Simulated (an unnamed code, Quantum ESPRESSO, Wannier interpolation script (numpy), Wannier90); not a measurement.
# VAu4: cost and accuracy of the Hall conductivities, part 3 of 3

Aim: repeat the whole chain for VAu4 with tighter settings, and see what each step buys.

unnamed code; PBE, plane waves, spinors with spin–orbit coupling; Wannier interpolation.

So far. Step 8 (The state with spin–orbit coupling, the unnamed code): Against the run before, the free energy moves by -15 meV an atom.

### Step 10. Interpolation on dense meshes

Level of this step: Wannier interpolation of PBE plane-wave DFT on spinors with spin-orbit coupling, norm-conserving fully relativistic potentials; rigid bands, intrinsic parts; majority spin along the axis (Wannier interpolation script (numpy)).

The script again builds its own model from the overlaps and sums it.

File berry.in:

```
seed = w
model = projections
fermi_energy = 19.49412
temperature = 300
threads = 8
electrons = 49
moments = -0.000 0.000 1.720  -0.000 0.000 0.000  -0.000 0.000 0.000  0.000 -0.000 0.000  0.000 -0.000 0.000
meshes = 15 15 15  35 35 35  55 55 55
reduce_mesh = true
outer_window = 9.74 57.07
frozen_window = 9.74 23.49
subspace_iterations = 15
spread_steps = 150
start = atomic
l_leaves_out = 2 8 9 10 11  # p shells of the metals
broadening = 0.05
plane = -0.5 -0.5 -0.0  1 0 0  0 1 0
plane_points = 61
node_window = 0.2
node_mesh = 10
tight_binding_limit = true
bands_file = bands.tsv
path = 0 0 0  -0.5 0.5 -0  -0.5 0.5 0.5  0 0 0  -0.34636786 -0.34636786 0.34636786  -0.65363214 0.34636786 0.65363214
check_window = 1.5
```

On the command line:

```console
> python berry.py berry.in
```

What it wrote:

```text
Wannier interpolation of Berry-phase quantities

 bands 214, functions 90, k-points 125 (5 5 5), neighbours 12
 states in the outer window: 166 to 173; frozen: 58 to 63
 subspace: Omega_I = 72.8255 A^2 after 15 iterations; least singular value of the projections 7.33e-02; spread descent 150 steps; share on the trial orbitals 0.9906
 total spread 96.2394 A^2
   n      centre (A)                     spread (A^2)
   1   -0.2324    0.5894    0.3624     1.3364
   2   -0.6287    0.3220    0.0599     1.2752
   3   -0.1040    0.1720   -0.7007     1.3207
   4   -0.0208    0.0396   -0.7502     1.2165
   5    0.7606   -0.0403    0.0486     1.2608
   6    0.7008    0.1387    0.0421     1.2694
[...]
sums are averaged over 8 operations of the point group (0 with time reversal)
 Fermi level of the model for 49 electrons at 300 K: 19.5011 eV (+7 meV from the typed one)

 bands on the path within 1.5 eV of the Fermi level: miss against the run's own, r.m.s. 3.8 meV, largest 18 meV (1384 levels)
 model ready after 529 s

 anomalous Hall conductivity at the Fermi level (S/cm)
   mesh            T = 0: yz          zx          xy    |  T: yz          zx          xy       seconds   points summed
   15   15   15          0.0         0.0     -1291.9  |         0.0         0.0     -1200.3      15.4      3375
   35   35   35          0.0         0.0     -1191.8  |         0.0         0.0     -1169.4      27.1      6500
   55   55   55          0.0         0.0     -1396.6  |         0.0         0.0     -1186.0     102.2     23250
 mesh 15 15 15: spin Hall z:xy x:yz y:zx     473.1     569.9     722.8; orbital    1221.1     869.2    1151.9; Nernst   0.000   0.000   1.673
 mesh 35 35 35: spin Hall z:xy x:yz y:zx     474.5     668.4     719.4; orbital    1233.8     859.8    1147.1; Nernst   0.000   0.000   1.286
 mesh 55 55 55: spin Hall z:xy x:yz y:zx     470.9     660.6     724.6; orbital    1229.9     862.7    1150.8; Nernst   0.000   0.000   1.339
 without the off-diagonal position elements, mesh 35 35 35, at T:         0.0         0.0     -1173.6
 largest part removed by the averaging on the shifted mesh 15 15 15 (noise of model and mesh): ahc 28, shc 71, ohc 91

 at the Fermi level, T = 300 K: states below 49.000, density of states 4.049 /eV a cell
 anomalous Nernst conductivity yz zx xy (A/(m K)):     0.000     0.000     1.339
 plasma energies xx yy zz (eV):    2.919    2.919    3.175
 spin moment of the model (muB):    0.000    0.000    1.993
 orbital moment about the atoms (muB):   0.0000   0.0000   0.0706
 spin Hall conductivity ((hbar/e) S/cm); rows current, columns field
   x         0.0        0.0      330.2
             0.0        0.0      660.6
          -103.2     -724.6        0.0
   y         0.0        0.0     -660.6
             0.0        0.0      330.2
           724.6     -103.2        0.0
   z       -52.7      470.9        0.0
          -470.9      -52.7        0.0
             0.0        0.0      -50.2
 orbital (atom-centred) Hall conductivity ((hbar/e) S/cm); rows current, columns field
   x         0.0        0.0       81.9
             0.0        0.0      862.7
           -26.3    -1150.8        0.0
   y         0.0        0.0     -862.7
             0.0        0.0       81.9
          1150.8      -26.3        0.0
   z      -173.2     1229.9        0.0
         -1229.9     -173.2        0.0
             0.0        0.0     -170.2
[...]
curvature map on 61 x 61 points: largest |Omega| x y z (A^2)      765.8      299.9       95.7

 touching points of neighbouring bands within 0.2 eV: 40 found (80 s; the search isn't exhaustive)
    k (fractional)              lower band  E-EF (eV)  Chern number
   0.3925  -0.3895   0.4487       49      -0.043 line or unresolved
  -0.3737   0.4862   0.0351       49       0.177       -1
   0.4450  -0.4433  -0.3939       49      -0.043 line or unresolved
  -0.2788  -0.1914  -0.3759       50       0.146 line or unresolved
   0.0634   0.0633   0.4365       49       0.191 line or unresolved
  -0.4075   0.4074   0.4096       49      -0.045 line or unresolved
  -0.2009   0.0638  -0.0495       47      -0.200 line or unresolved
   0.1058  -0.1056  -0.4502       48      -0.007 line or unresolved
   0.4346   0.4366   0.0640       49       0.190 line or unresolved
   0.2255   0.2250   0.2774       50       0.173       +1
   0.4006   0.1298   0.1374       50       0.128 line or unresolved
   0.3636   0.4367  -0.3522       51       0.113 line or unresolved
   0.2747   0.2750   0.2246       50       0.173       -1
  -0.4325   0.2402   0.3363       48      -0.144       +1
   0.0326  -0.1446   0.4877       49       0.178       +1
  -0.3840  -0.2546  -0.1068       50       0.149       -1
  -0.3674   0.3675  -0.0670       48      -0.031 line or unresolved
  -0.3504  -0.1834  -0.2288       50       0.162       -1
  -0.4360  -0.4331  -0.0678       49       0.188 line or unresolved
   0.2543   0.1070   0.3829       50       0.148       -1
  -0.0314   0.1450  -0.4886       49       0.177       -1
  -0.1089  -0.2539  -0.2542       50       0.149       +1
  -0.3466  -0.3441  -0.1530       50       0.158 line or unresolved
   0.4430  -0.2394   0.3545       50       0.099       +1
  -0.1925  -0.4904  -0.1055       50       0.159       +1
   0.3837   0.2545   0.1075       50       0.149       +1
  -0.0772   0.0772   0.3824       48      -0.037 line or unresolved
   0.0656  -0.1983   0.1821       47      -0.189 line or unresolved
   0.3724  -0.4885  -0.0304       49       0.176       +1
  -0.4585  -0.3447   0.3550       51       0.108 line or unresolved
  -0.0674   0.0674   0.3682       48      -0.031 line or unresolved
   0.2352  -0.2354  -0.2413       48      -0.103 line or unresolved
  -0.3316   0.3317  -0.0219       48       0.026 line or unresolved
   0.1989  -0.0659   0.0494       47      -0.191 line or unresolved
  -0.1045  -0.2125  -0.4902       50       0.160       -1
  -0.1147   0.4048   0.0553       49      -0.152       +1
  -0.2392   0.2393  -0.2280       48      -0.092 line or unresolved
   0.4868   0.1958   0.2136       50       0.158       -1
  -0.1449   0.3366  -0.4320       48      -0.143       -1
  -0.0491   0.1717   0.0707       47      -0.167 line or unresolved

 done after 844 s
```

Elapsed: 14 min, on 8 threads of Arm Neoverse V2, shared host; peak memory 4.9 GiB; 32 min of CPU time.

The model follows the run's bands within 1.5 eV of the Fermi energy to 3.8 meV r.m.s. and 18 meV at worst, inside the 50 and 400 meV that were set as limits.

On the meshes from coarse to fine the Hall conductivity along the spin axis at 300 K reads -1200, -1169 and -1186 S/cm. The last step changes it by about 1 %, so at the Fermi energy the sum has settled for this model.

On the meshes from coarse to fine the spin Hall component z:xy at 300 K reads 473, 474 and 471 (hbar/e) S/cm. The last step changes it by under 1 %, so at the Fermi energy the sum has settled for this model.

### Step 11. Trends

| run | Hall conductivity along the spin axis (S/cm) | spin Hall conductivity ((hbar/e) S/cm) | miss along the path near the Fermi energy, r.m.s. (eV) |
| --- | --- | --- | --- |
| 800 eV, SCF 5×5×5, Wannier 3×3×3 | -1142 | 455 | 0.0249 |
| 910 eV, SCF 6×6×6, Wannier 4×4×4 | -1183 | 451 | 0.00581 |
| 1140 eV, SCF 8×8×8, Wannier 5×5×5 | -1186 | 471 | 0.00382 |

The runs together. Table of anomalous Hall conductivity by shift of the Fermi energy, zero at the neutral filling:

| shift of the Fermi energy (eV) | 800 eV, SCF 5×5×5, Wannier 3×3×3 (S/cm) | 910 eV, SCF 6×6×6, Wannier 4×4×4 (S/cm) | 1140 eV, SCF 8×8×8, Wannier 5×5×5 (S/cm) |
| --- | --- | --- | --- |
| -1.50 | 554 | 573 | 558 |
| -1.35 | 219 | 224 | 229 |
| -1.20 | 151 | 125 | 116 |
| -1.05 | 106 | 84.3 | 117 |
| -0.95 | 98.4 | 122 | 140 |
| -0.80 | 20.5 | 44.4 | 42.4 |
| -0.65 | -150 | -113 | -144 |
| -0.50 | -328 | -315 | -324 |
| -0.35 | -472 | -575 | -541 |
| -0.20 | -913 | -1023 | -965 |
| -0.05 | -1028 | -1088 | -1060 |
| 0.00 | -1142 | -1183 | -1186 |
| 0.05 | -1203 | -1211 | -1247 |
| 0.20 | -1064 | -984 | -934 |
| 0.35 | -302 | -281 | -279 |
| 0.50 | -412 | -372 | -356 |
| 0.65 | -289 | -277 | -265 |
| 0.80 | -170 | -108 | -106 |
| 0.95 | 228 | 320 | 252 |
| 1.05 | 224 | 261 | 259 |
| 1.20 | -177 | -223 | -230 |
| 1.35 | 533 | 606 | 685 |
| 1.50 | 1080 | 835 | 902 |

### Step 12. Results

| Property | Result |
| --- | --- |
| Hall conductivity along the spin axis, 800 eV, SCF 5×5×5, Wannier 3×3×3 | -1142 S/cm |
| Hall conductivity along the spin axis, 910 eV, SCF 6×6×6, Wannier 4×4×4 | -1183 S/cm |
| Hall conductivity along the spin axis, 1140 eV, SCF 8×8×8, Wannier 5×5×5 | -1186 S/cm |

What this shows: From the first to the last of the runs compared the Hall conductivity along the spin axis goes from -1142 to -1186 S/cm; the last two runs differ by about 3, less than the last mesh step of their own sums (36), so at the Fermi energy no effect of these settings is shown. The key l_leaves_out is set in some of the runs alone, so the orbital Hall values in their logs rest on different operators. The spin Hall value goes 455 → 451 → 471. Even the last cutoff lies under the one recommended for the potentials. The net moment goes 1.98 → 1.97 → 1.99 μB, and the miss along the path 25 → 5.8 → 3.8 meV. Only the intrinsic part is computed; wherever there are carriers, scattering adds side-jump and skew parts of either sign. The typed magnetic state was kept; it was not shown to be the lowest, and a real sample may order otherwise. The cell comes from a database of computed structures and need not be a phase that has been made.

[Logs and program files are shortened in this print: banners, set-up blocks, solver, clock and traceback lines can be left out without a mark of their own.]

[Logs are printed without paths, hosts, clocks, repeated set-up lines and the standing remarks that a program may print on its own settings, such as how far it seeks lower states.]

[Hosts, paths, dates, database ids (printed as entryN), source tags and the programs' standing remarks are cut or masked in the printed files.]

[Where a cell is said to come from a database of computed structures, the database is the Materials Project.]

[Lattice constants of own cells that a recipe calls measured were typed without a cited source.]

[This study's Quantum ESPRESSO runs used version 7.5.]
